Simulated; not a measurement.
# Collinear magnetic orders of RbMnF3

Does RbMnF3 prefer parallel or opposed moments?

Program: an electronic-structure code. Level of theory: PBE with U = 4 eV on Mn d; plane-wave spin-polarised DFT, collinear, PAW, self-consistent single point; PAW set soft_1. Results are calculated unless marked as measured.

**1. The structure**

The structure is cubic, space group Pm-3m (No. 221). Conventional cell: a = 4.232 Å, b = 4.232 Å, c = 4.232 Å, α = 90.00°, β = 90.00°, γ = 90.00°. Rb has 12 F at 2.99 Å nearest. Nearest to Mn lie 6 F at 2.12 Å. F has 2 Mn at 2.12 Å and 4 Rb at 2.99 Å nearest. Farther neighbours and most contacts between anions are not listed.

Structure file:

```cif
data_structure
_symmetry_space_group_name_H-M 'Pm-3m'
_symmetry_Int_Tables_number 221
_cell_length_a 4.2325
_cell_length_b 4.2325
_cell_length_c 4.2325
_cell_angle_alpha 90.000
_cell_angle_beta 90.000
_cell_angle_gamma 90.000
_cell_volume 75.82
loop_
_atom_site_label
_atom_site_type_symbol
_atom_site_symmetry_multiplicity
_atom_site_Wyckoff_symbol
_atom_site_fract_x
_atom_site_fract_y
_atom_site_fract_z
_atom_site_occupancy
Rb1 Rb 1 a 0.00000 0.00000 0.00000 1
Mn1 Mn 1 b 0.50000 0.50000 0.50000 1
F1 F 3 c 0.50000 0.00000 0.50000 1
```

**2. Order 1, typed as ferro +**

The first start has every moment pointing the same way.

The input, input.yaml:

```yaml
crystal:
  lattice:
    - [4.23247214, 0.0, 0.0]
    - [0.0, 4.23247214, 0.0]
    - [0.0, 0.0, 4.23247214]
  atoms:
    - { symbol: Rb, position: [0.0, 0.0, 0.0] }
    - { symbol: Mn, position: [0.5, 0.5, 0.5], spin: 4.5 }
    - { symbol: F, position: [0.5, 0.0, 0.5] }
    - { symbol: F, position: [0.5, 0.5, 0.0] }
    - { symbol: F, position: [0.0, 0.5, 0.5] }
magnetization:
  spin_polarized: true
kpoints:
  mp_grid: { grid: [6, 6, 6] }
hamiltonian:
  xc: pbe
  hubbard:
    sites: [{ species: Mn, l: d, u_eff: 4.0 }]
    projectors: ortho-atomic
  pseudopotentials: { kind: paw, paw: { folder: soft_1 } }
scf:
  occupations: { method: fermi_dirac, width: 0.05 }
checkpoint:
  write: ground.run
  compress: false
  write_wavefunctions: false
  write_every: 100000
```

On the command line:

```sh
$ dft run input.yaml --threads 4 --pin off --max-ram 8192MiB --backend cpu --events-out ev --progress --plain --runs-dir out
```

Numbers of over 12 decimals in the logs are rounded to 6 here.

The program printed:

```text
Engine: dft, aarch64-unknown-linux-gnu
Pseudopotentials: kind: paw
Pseudopotential: Rb, paw, valence charge 9, recommended cutoff 420 eV (normal), soft_1/Rb.paw
Pseudopotential: Mn, paw, valence charge 15, recommended cutoff 420 eV (normal), soft_1/Mn.paw
Pseudopotential: F, paw, valence charge 7, recommended cutoff 420 eV (normal), soft_1/F.paw
Functional definition: PBE
  parameter kappa = 0.804
  parameter beta = 0.066725
  exchange = pbe_x(kappa = kappa, mu = beta*pi^2/3)
  correlation = pbe_c(beta = beta)
Crystal: 5 atoms, lattice volume = 75.820 Å³
Basis set: ecut = 420 eV, 1503 PW (Γ)
Bands: 30, of which v1, the nominal top of the filled ones, is band 23 counted from 1 (22 counted from 0)
Symmetry: 48 space group operations
Space group: Pm-3m (ITA 221), of the structure as read, at distance tolerance 4.2e-5 Å
Magnetic group: BNS 221.92 (UNI 1594), of the structure as read, at distance tolerance 4.2e-5 Å
k-points: 20 of 216
Non-local potential: Rb, projectors of the file, l = 0: 3, l = 1: 2, l = 2: 2
Non-local potential: Mn, projectors of the file, l = 0: 3, l = 1: 2, l = 2: 3, l = 3: 1
Non-local potential: F, projectors of the file, l = 0: 2, l = 1: 2, l = 2: 1
PAW form: soft (Blöchl's): semilocal exchange-correlation on the pseudo side does not see the compensation charge
PAW one-centre angular grid: Rb, 110 points (default); XC on 64 Gauss nodes
PAW one-centre angular grid: Mn, 590 points (default); XC on 64 Gauss nodes
PAW one-centre angular grid: F, 110 points (default); XC on 64 Gauss nodes
Initial density: superposition of atomic densities (chi_scale 0.1, normalization cell, long waves kept (reshape's long-wave potential 0.00 eV rms))
Starting moments: Σ|m| = 4.5 μB on 1 of 5 sites
Initial wavefunctions: pseudopotential atomic-orbital guess
Functional: x = pbe(κ = 0.804, μ = 0.219515), c = pbe(β = 0.066725)
SCF iter   1: F=—  HF=-9608.588799 eV  |F-HF|=—  |Δ(HF+E_count)|=         —  Δρ=3.94e-1 (↑1.62e-1 ↓3.94e-1)  dr2=2.19e2  dr2_m=1.24e1  M=2.306 μB ∫|m|=2.306 μB  β_m=0.30  ethr=3.10e-3  ⟨swp⟩=6.2  Hψ=5119  notcnv=0
preconditioner: auto → Kerker (q_TF=auto, 2.501 Å⁻¹)  [metal: Δε(μ)=0.008 eV  Ē_g=12.890 eV  σ=0.050 eV  W_gap=0.04  n_scr=18 (ndim 8)  ℏωp=25.2 eV  f_vac=0.003  D(μ)=11.80/eV (n_scr^D=178)]
spin=Collinear: Kerker preconditioning applied to the charge; magnetization (m = ρ↑ − ρ↓) channel mixes plain (no charge-response kernel on spin).
SCF iter   2: F=—  HF=-9595.653636 eV  |F-HF|=—  |Δ(HF+E_count)|=    1.29e1  Δρ=9.12e-2 (↑5.35e-2 ↓9.12e-2)  dr2=4.86e0  dr2_m=1.78e0  M=5.000 μB ∫|m|=5.000 μB  β_m=1.00  ethr=3.10e-3  ⟨swp⟩=4.0  Hψ=3364  notcnv=0  defer=45
preconditioner: auto → Resta (q_TF=auto, 2.501 Å⁻¹)  ε∞=4.7  [insulator: Δε(μ)=1.274 eV  Ē_g=11.935 eV  σ=0.050 eV  W_gap=1.00  n_scr=18 (ndim 8)  ℏωp=23.0 eV  f_vac=0.001  D(μ)=0.00/eV (n_scr^D=0)  ε∞_Penn≈4.7]
spin=Collinear: Resta preconditioning applied to the charge; magnetization (m = ρ↑ − ρ↓) channel mixes plain (no charge-response kernel on spin).
SCF iter   3: F=—  HF=-9594.384933 eV  |F-HF|=—  |Δ(HF+E_count)|=    1.27e0  Δρ=3.20e-2 (↑2.60e-2 ↓3.20e-2)  dr2=1.55e0  dr2_m=2.73e-2  M=5.000 μB ∫|m|=5.006 μB  β_m=1.00  ethr=3.10e-3  ⟨swp⟩=2.6  Hψ=2724  notcnv=0  defer=63
SCF iter   4: F=—  HF=-9594.716216 eV  |F-HF|=—  |Δ(HF+E_count)|=   3.31e-1  Δρ=1.74e-2 (↑1.74e-2 ↓9.17e-3)  dr2=3.31e-1  dr2_m=4.23e-2  M=5.000 μB ∫|m|=5.005 μB  β_m=0.30  ethr=3.10e-3  ⟨swp⟩=2.9  Hψ=2719  notcnv=0  defer=83
Mixer restart at iter 4: flushing history
spin-set hold released at iteration 4 (site moments contracting): the magnetisation degrees of freedom join the quasi-Newton model from the next iteration; the mixer history was flushed
SCF iter   5: F=—  HF=-9594.905349 eV  |F-HF|=—  |Δ(HF+E_count)|=   1.89e-1  Δρ=7.54e-3 (↑7.54e-3 ↓4.94e-3)  dr2=9.98e-2  dr2_m=1.23e-2  M=5.000 μB ∫|m|=5.006 μB  β_m=0.52  ethr=7.36e-4  ⟨swp⟩=2.5  Hψ=2207  notcnv=0  defer=77
SCF iter   6: F=—  HF=-9595.176502 eV  |F-HF|=—  |Δ(HF+E_count)|=   2.71e-1  Δρ=3.06e-3 (↑3.06e-3 ↓2.59e-3)  dr2=2.44e-2  dr2_m=1.34e-3  M=5.000 μB ∫|m|=5.005 μB  β_m=0.59  ethr=2.22e-4  ⟨swp⟩=2.9  Hψ=2383  notcnv=0  defer=77
SCF iter   7: F=—  HF=-9595.190018 eV  |F-HF|=—  |Δ(HF+E_count)|=   1.35e-2  Δρ=1.06e-3 (↑9.54e-4 ↓1.06e-3)  dr2=4.25e-3  dr2_m=7.91e-5  M=5.000 μB ∫|m|=5.005 μB  β_m=0.79  ethr=5.42e-5  ⟨swp⟩=2.6  Hψ=2459  notcnv=0  defer=64
SCF iter   8: F=—  HF=-9595.190185 eV  |F-HF|=—  |Δ(HF+E_count)|=   1.67e-4  Δρ=5.59e-4 (↑5.59e-4 ↓4.92e-4)  dr2=7.02e-4  dr2_m=1.34e-5  M=5.000 μB ∫|m|=5.004 μB  β_m=0.75  ethr=9.44e-6  ⟨swp⟩=2.0  Hψ=1948  notcnv=0  defer=64
SCF iter   9: F=—  HF=-9595.190070 eV  |F-HF|=—  |Δ(HF+E_count)|=   1.15e-4  Δρ=1.41e-4 (↑1.41e-4 ↓1.22e-4)  dr2=5.35e-5  dr2_m=5.40e-7  M=5.000 μB ∫|m|=5.004 μB  β_m=0.88  ethr=1.56e-6  ⟨swp⟩=2.0  Hψ=1806  notcnv=0  defer=64
SCF iter  10: F=—  HF=-9595.190072 eV  |F-HF|=—  |Δ(HF+E_count)|=   1.57e-6  Δρ=1.89e-5 (↑1.89e-5 ↓1.76e-5)  dr2=6.98e-7  dr2_m=7.99e-8  M=5.000 μB ∫|m|=5.004 μB  β_m=0.94  ethr=1.19e-7  ⟨swp⟩=2.7  Hψ=2050  notcnv=0  defer=63
SCF iter  11: F=—  HF=-9595.190073 eV  |F-HF|=—  |Δ(HF+E_count)|=   1.22e-6  Δρ=7.53e-6 (↑7.53e-6 ↓5.49e-6)  dr2=1.26e-7  dr2_m=2.55e-9  M=5.000 μB ∫|m|=5.004 μB  β_m=0.97  ethr=2.22e-10  ⟨swp⟩=3.0  Hψ=2880  notcnv=0
iter 12 met the thresholds in force, and the SCF goes on: an eigenvalue changes by 0.09 meV, over its tolerance of 0.05 meV (output.eigenvalues, Limitations)
SCF iter  12: F=-9595.190073 eV  HF=-9595.190073 eV  |F-HF|=1.07e-8  |Δ(HF+E_count)|=   1.62e-7  Δρ=1.95e-6 (↑1.95e-6 ↓1.24e-6)  dr2=5.97e-9  dr2_m=3.50e-10  M=5.000 μB ∫|m|=5.004 μB  β_m=0.98  ethr=2.22e-10  ⟨swp⟩=2.0  Hψ=2260  notcnv=0
SCF iter  13: F=-9595.190073 eV  HF=-9595.190073 eV  |F-HF|=3.77e-10  |Δ(HF+E_count)|=   6.35e-9  Δρ=5.68e-7 (↑5.58e-7 ↓5.68e-7)  dr2=6.81e-10  dr2_m=5.08e-12  M=5.000 μB ∫|m|=5.004 μB  ethr=1.33e-11  ⟨swp⟩=1.0  Hψ=3098  notcnv=0
SCF 1 converged in 13 iterations: F = -9595.190073 eV  dr2 = 6.81e-10
  greatest PAW one-centre occupation: 1.001 electrons in one spin orbital (limit 2), on the Mn atom at site 1 (counted from 0), in its partial waves of l = 1
SCF converged after 13 iterations
an eigenvalue changed by more than its tolerance at an iteration that met the thresholds in force, so the SCF went on 1 time: the last check found none over its tolerance
Magnetization: 5.0000 μB (25.0000 up, 20.0000 down)
Absolute magnetization: 5.0041 μB (∫|ρ↑−ρ↓|, with the PAW one-centre terms)
Spin contamination: 0.0040 ħ² per cell (⟨S²⟩ above its minimum at these occupations)
Per-site moments (μB) at R_I (Å): [(0.00113893, 1.234534), (4.243092, 0.872947378875), (0.051937, 0.872947378875), (0.051937, 0.872947378875), (0.051937, 0.872947378875)]
Free energy (F): -9595.190073 eV
Harris-Foulkes:  -9595.190073 eV  (|F-HF|=3.77e-10)
Internal energy: -9595.190073 eV  (E = F + TS)
E sigma→0 (E₀):  -9595.190073 eV
Fermi energy:    7.916251 eV
--- Per-component energies (eV) ---
  E_band       = -482.820676
  E_kinetic    = 1088.159083
  E_local      = -5193.660849  (includes V_loc(G=0)·N_el)
  E_nonlocal   = 921.823441
  E_hartree    = 1946.680991
  E_xc         = -462.722864
  E_vxc        = -562.832947  (∫ρ·V_xc dr)
  E_hubbard    = 0.431065  (on-site DFT+U / exact-exchange correction)
  E_vhub       = -9.541805  (the Hubbard potential's part of the band-sum identity)
  E_paw        = -4572.462925  (= ΣΔE_a)
  E_vpaw       = -620.131987  (= ΣTr[D̂ρ^β])
  E_aug_tail   = 0.002122  (compensation charges beyond the density's cutoff)
  E_ewald      = -3323.440135
  E_smearing   = -0.000000  (= −TS)
  E_closure    = 0.000000  (closes the sum)
  Σ components = -9595.190073   (vs F -9595.190073, Δ=0.00e0)
Occupation matrices written to <dir>
```

The job ended after 3.2 s (4 threads of Arm Neoverse V1, shared host; peak memory 0.39 GiB).

Reading the cycles: dr2 is the Hartree energy of the density residual (eV), the measure of convergence; HF is the Harris–Foulkes estimate of the energy, which meets the free energy F at convergence.

Site moment by atom:

```csv
atom,site moment (μB)
Rb1,0.00
Mn2,4.24
F3,0.05
F4,0.05
F5,0.05
```

The run ends ferromagnetic, with moments up to 4.24 μB.

**3. Order 2, typed as antiferro q=(0,0,1/2) +−**

Wavevectors q are in fractions of the reciprocal vectors of the first cell as typed.

Now an order with opposed moments, at the same cutoff and smearing.

To compare like with like, the orbital state of the lowest run so far is carried over.

This order needs a doubled cell of 10 atoms.

The input, input.yaml:

```yaml
crystal:
  lattice:
    - [4.23247214, 0.0, 0.0]
    - [0.0, 4.23247214, 0.0]
    - [0.0, 0.0, 8.46494428]
  atoms:
    - { symbol: Rb, position: [0.0, 0.0, 0.0] }
    - { symbol: Rb, position: [0.0, 0.0, 0.5] }
    - { symbol: Mn, position: [0.5, 0.5, 0.25], spin: 4.5 }
    - { symbol: Mn, position: [0.5, 0.5, 0.75], spin: -4.5 }
    - { symbol: F, position: [0.5, 0.0, 0.25] }
    - { symbol: F, position: [0.5, 0.0, 0.75] }
    - { symbol: F, position: [0.5, 0.5, 0.0] }
    - { symbol: F, position: [0.5, 0.5, 0.5] }
    - { symbol: F, position: [0.0, 0.5, 0.25] }
    - { symbol: F, position: [0.0, 0.5, 0.75] }
magnetization:
  spin_polarized: true
kpoints:
  mp_grid: { grid: [6, 6, 3] }
hamiltonian:
  xc: pbe
  hubbard:
    occupation_matrices:
      a1_more:
        matrix:
          - [0.995, 0.0, 0.0, 0.0, 0.0]
          - [0.0, 0.998, 0.0, 0.0, 0.0]
          - [0.0, 0.0, 0.998, 0.0, 0.0]
          - [0.0, 0.0, 0.0, 0.995, 0.0]
          - [0.0, 0.0, 0.0, 0.0, 0.998]
      a1_less:
        matrix:
          - [0.0699, 0.0, 0.0, 0.0, 0.0]
          - [0.0, 0.0249, 0.0, 0.0, 0.0]
          - [0.0, 0.0, 0.0249, 0.0, 0.0]
          - [0.0, 0.0, 0.0, 0.0699, 0.0]
          - [0.0, 0.0, 0.0, 0.0, 0.0249]
    sites:
      - { site: 2, l: d, u_eff: 4.0, starting_ns: [{ spin: up, occupation_matrix: a1_more }, { spin: down, occupation_matrix: a1_less }] }
      - { site: 3, l: d, u_eff: 4.0, starting_ns: [{ spin: up, occupation_matrix: a1_less }, { spin: down, occupation_matrix: a1_more }] }
    projectors: ortho-atomic
  pseudopotentials: { kind: paw, paw: { folder: soft_1 } }
scf:
  occupations: { method: fermi_dirac, width: 0.05 }
  lower_state_search: "off"
checkpoint:
  write: ground.run
  compress: false
  write_wavefunctions: false
  write_every: 100000
```

The program printed:

```text
[...]
Crystal: 10 atoms, lattice volume = 151.639 Å³
Basis set: ecut = 420 eV, 2965 PW (Γ)
Bands: 60, of which v1, the nominal top of the filled ones, is band 45 counted from 1 (44 counted from 0)
Symmetry: 16 space group operations
[...]
k-points: 20 of 108
[...]
Starting moments: Σ|m| = 9 μB on 2 of 10 sites
Starting magnetic order: antiferromagnet; a translation exchanges its spin sublattices: spin-degenerate at every k-point
[...]
SCF iter   1: F=—  HF=-19216.998581 eV  |F-HF|=—  |Δ(HF+E_count)|=         —  Δρ=2.96e-1 (↑2.96e-1 ↓2.96e-1)  dr2=4.27e2  dr2_m=2.32e1  M=0.000 μB ∫|m|=4.215 μB  β_m=0.30  ethr=3.10e-3  ⟨swp⟩=6.1  Hψ=4592  notcnv=0  defer=26
[...]
SCF iter  14: F=-19190.399498 eV  HF=-19190.399498 eV  |F-HF|=1.13e-10  |Δ(HF+E_count)|=   4.88e-8  Δρ=1.77e-7 (↑1.77e-7 ↓1.77e-7)  dr2=1.63e-10  dr2_m=5.24e-13  M=0.000 μB ∫|m|=9.889 μB  ethr=4.05e-11  ⟨swp⟩=1.0  Hψ=3004  notcnv=0
SCF 1 converged in 14 iterations: F = -19190.399498 eV  dr2 = 1.63e-10
[...]
SCF converged after 14 iterations
[...]
Magnetization: 0.0000 μB (45.0000 up, 45.0000 down)
Absolute magnetization: 9.8907 μB (∫|ρ↑−ρ↓|, with the PAW one-centre terms)
[...]
Per-site moments (μB) at R_I (Å): [(2.6424005025561074e-17, 1.234534), (-2.6431371045690296e-17, 1.234534), (4.235944, 0.872947378875), (-4.235944, 0.872947), (0.050661, 0.872947378875), (-0.050661, 0.872947378875), (-9.493903878587045e-17, 0.872947), (2.299713890756168e-17, 0.872947378875), (0.050661, 0.872947378875), (-0.050661, 0.872947378875)]
Free energy (F): -19190.399498 eV
[...]
Internal energy: -19190.399498 eV  (E = F + TS)
E sigma→0 (E₀):  -19190.399498 eV
Fermi energy:    8.032535 eV
[...]
--- Specified on-site occupations, and those of the state reported ---
  electrons in the specified blocks: 10.3970 specified, 10.4117 found
  site 2 (l=d) ↓: largest change of an orbital's occupation 0.0042; electrons 0.2145 specified, 0.2194 found; spectral distance 0.0042
  site 3 (l=d) ↑: largest change of an orbital's occupation 0.0042; electrons 0.2145 specified, 0.2194 found; spectral distance 0.0042
[...]
Occupation matrices written to <dir>
```

The job ended after 7 s (4 threads; peak memory 0.71 GiB; 26 s of CPU time).

Site moment by atom:

```csv
atom,site moment (μB)
Rb1,0.00
Rb2,0.00
Mn3,4.24
Mn4,-4.24
F5,0.05
F6,-0.05
F7,0.00
F8,0.00
F9,0.05
F10,-0.05
```

The run ends antiferromagnetic, with moments up to 4.24 μB, 1.94 meV an atom below the first run in free energy.

**4. Start 3: antiferro q=(0,1/2,1/2) +−**

The density is converged from the given moments; the state reached depends on that start.

To compare like with like, the orbital state of the lowest run so far is carried over.

The cell is doubled to 10 atoms to hold this order.

This run holds the same structure in another cell (b 4.232 → 8.465 Å, c 8.465 → 5.986 Å, α 90.0 → 45.0°).

The input, input.yaml:

```yaml
crystal:
  lattice:
    - [4.23247214, 0.0, 0.0]
    - [0.0, 8.46494428, 0.0]
    - [0.0, 4.23247214, 4.23247214]
  atoms:
    - { symbol: Rb, position: [0.0, 0.0, 0.0] }
    - { symbol: Rb, position: [0.0, 0.5, 0.0] }
    - { symbol: Mn, position: [0.5, 0.0, 0.5], spin: 4.5 }
    - { symbol: Mn, position: [0.5, 0.5, 0.5], spin: -4.5 }
    - { symbol: F, position: [0.5, 0.75, 0.5] }
    - { symbol: F, position: [0.5, 0.25, 0.5] }
    - { symbol: F, position: [0.5, 0.25, 0.0] }
    - { symbol: F, position: [0.5, 0.75, 0.0] }
    - { symbol: F, position: [0.0, 0.0, 0.5] }
    - { symbol: F, position: [0.0, 0.5, 0.5] }
magnetization:
  spin_polarized: true
kpoints:
  mp_grid: { grid: [6, 3, 6] }
hamiltonian:
  xc: pbe
  hubbard:
    occupation_matrices:
      a1_more:
        matrix:
          - [0.9944, 0.0, 0.0, 0.0, 0.0]
          - [0.0, 0.998, 0.0, 0.0, 0.0]
          - [0.0, 0.0, 0.998, 0.0, 0.0]
          - [0.0, 0.0, 0.0, 0.995, 0.0]
          - [0.0, 0.0, 0.0, 0.0, 0.998]
      a1_less:
        matrix:
          - [0.0741, 0.0, 0.0, 0.0, 0.0]
          - [0.0, 0.0253, 0.0, 0.0, 0.0]
          - [0.0, 0.0, 0.0253, 0.0, 0.0]
          - [0.0, 0.0, 0.0, 0.0698, 0.0]
          - [0.0, 0.0, 0.0, 0.0, 0.0249]
    sites:
      - { site: 2, l: d, u_eff: 4.0, starting_ns: [{ spin: up, occupation_matrix: a1_more }, { spin: down, occupation_matrix: a1_less }] }
      - { site: 3, l: d, u_eff: 4.0, starting_ns: [{ spin: up, occupation_matrix: a1_less }, { spin: down, occupation_matrix: a1_more }] }
    projectors: ortho-atomic
  pseudopotentials: { kind: paw, paw: { folder: soft_1 } }
scf:
  occupations: { method: fermi_dirac, width: 0.05 }
  lower_state_search: "off"
checkpoint:
  write: ground.run
  compress: false
  write_wavefunctions: false
  write_every: 100000
```

The program printed:

```text
[...]
Free energy (F): -19190.418450 eV
[...]
Internal energy: -19190.418450 eV  (E = F + TS)
E sigma→0 (E₀):  -19190.418450 eV
Fermi energy:    7.842935 eV
[...]
--- Specified on-site occupations, and those of the state reported ---
  electrons in the specified blocks: 10.4056 specified, 10.4193 found
[...]
Occupation matrices written to <dir>
[key lines of the parts left out:]
SCF converged after 12 iterations
Magnetization: 0.0000 μB (45.0000 up, 45.0000 down)
```

Elapsed: 9.4 s, on 4 threads; peak memory 0.84 GiB; 34 s of CPU time.

Site moment by atom:

```csv
atom,site moment (μB)
Rb1,0.00
Rb2,0.00
Mn3,4.23
Mn4,-4.23
F5,0.00
F6,0.00
F7,0.00
F8,0.00
F9,0.05
F10,-0.05
```

The run ends antiferromagnetic, with moments up to 4.23 μB, 3.83 meV an atom below the first run in free energy.

**5. Order 4, typed as antiferro q=(1/2,1/2,1/2) +−**

The density is converged from the given moments; the state reached depends on that start.

To compare like with like, the orbital state of the lowest run so far is carried over.

This order needs a doubled cell of 10 atoms.

This run holds the same structure in another cell (a 4.232 → 8.465 Å, b 8.465 → 5.986 Å, α 45.0 → 60.0°, β 90.0 → 45.0°, γ 90.0 → 45.0°).

The input, input.yaml:

```yaml
crystal:
  lattice:
    - [8.46494428, 0.0, 0.0]
    - [4.23247214, 4.23247214, 0.0]
    - [4.23247214, 0.0, 4.23247214]
  atoms:
    - { symbol: Rb, position: [0.0, 0.0, 0.0] }
    - { symbol: Rb, position: [0.5, 0.0, 0.0] }
    - { symbol: Mn, position: [0.75, 0.5, 0.5], spin: 4.5 }
    - { symbol: Mn, position: [0.25, 0.5, 0.5], spin: -4.5 }
    - { symbol: F, position: [0.0, 0.0, 0.5] }
    - { symbol: F, position: [0.5, 0.0, 0.5] }
    - { symbol: F, position: [0.0, 0.5, 0.0] }
    - { symbol: F, position: [0.5, 0.5, 0.0] }
    - { symbol: F, position: [0.5, 0.5, 0.5] }
    - { symbol: F, position: [0.0, 0.5, 0.5] }
magnetization:
  spin_polarized: true
kpoints:
  mp_grid: { grid: [3, 6, 6] }
hamiltonian:
  xc: pbe
  hubbard:
    occupation_matrices:
      a1_more:
        matrix:
          - [0.9943, 0.0, 0.0, -0.0002, 0.0]
          - [0.0, 0.998, 0.0, 0.0, 0.0]
          - [0.0, 0.0, 0.998, 0.0, 0.0]
          - [-0.0002, 0.0, 0.0, 0.9945, 0.0]
          - [0.0, 0.0, 0.0, 0.0, 0.998]
      a1_less:
        matrix:
          - [0.0749, 0.0, 0.0, 0.0018, 0.0]
          - [0.0, 0.0253, 0.0, 0.0, 0.0]
          - [0.0, 0.0, 0.0257, 0.0, 0.0]
          - [0.0018, 0.0, 0.0, 0.0728, 0.0]
          - [0.0, 0.0, 0.0, 0.0, 0.0253]
    sites:
      - { site: 2, l: d, u_eff: 4.0, starting_ns: [{ spin: up, occupation_matrix: a1_more }, { spin: down, occupation_matrix: a1_less }] }
      - { site: 3, l: d, u_eff: 4.0, starting_ns: [{ spin: up, occupation_matrix: a1_less }, { spin: down, occupation_matrix: a1_more }] }
    projectors: ortho-atomic
  pseudopotentials: { kind: paw, paw: { folder: soft_1 } }
scf:
  occupations: { method: fermi_dirac, width: 0.05 }
  lower_state_search: "off"
checkpoint:
  write: ground.run
  compress: false
  write_wavefunctions: false
  write_every: 100000
```

The program printed:

```text
[...]
Crystal: 10 atoms, lattice volume = 151.639 Å³
Basis set: ecut = 420 eV, 2975 PW (Γ)
Bands: 60, of which v1, the nominal top of the filled ones, is band 45 counted from 1 (44 counted from 0)
Symmetry: 8 space group operations
k-points: 32 of 108
[...]
Starting moments: Σ|m| = 9 μB on 2 of 10 sites
[...]
Free energy (F): -19190.435085 eV
[...]
Internal energy: -19190.435085 eV  (E = F + TS)
E sigma→0 (E₀):  -19190.435085 eV
Fermi energy:    7.562003 eV
[...]
--- Specified on-site occupations, and those of the state reported ---
  electrons in the specified blocks: 10.4136 specified, 10.4265 found
[...]
Occupation matrices written to <dir>
[key lines of the parts left out:]
SCF converged after 12 iterations
Magnetization: 0.0000 μB (45.0000 up, 45.0000 down)
```

Elapsed: 9.3 s, on 4 threads; peak memory 0.86 GiB; 33 s of CPU time.

The run ends antiferromagnetic, with moments up to 4.22 μB, 5.49 meV an atom below the first run in free energy.

[end of part 1 of 2]

[Logs and program files are shortened in this print: banners, set-up blocks, solver, clock and traceback lines can be left out without a mark of their own.]

[Logs are printed without paths, hosts, clocks, repeated set-up lines and the standing remarks that a program may print on its own settings, such as how far it seeks lower states.]

[Hosts, paths, dates, database ids (printed as entryN), source tags and the programs' standing remarks are cut or masked in the printed files.]

[Where a cell is said to come from a database of computed structures, the database is the Materials Project.]
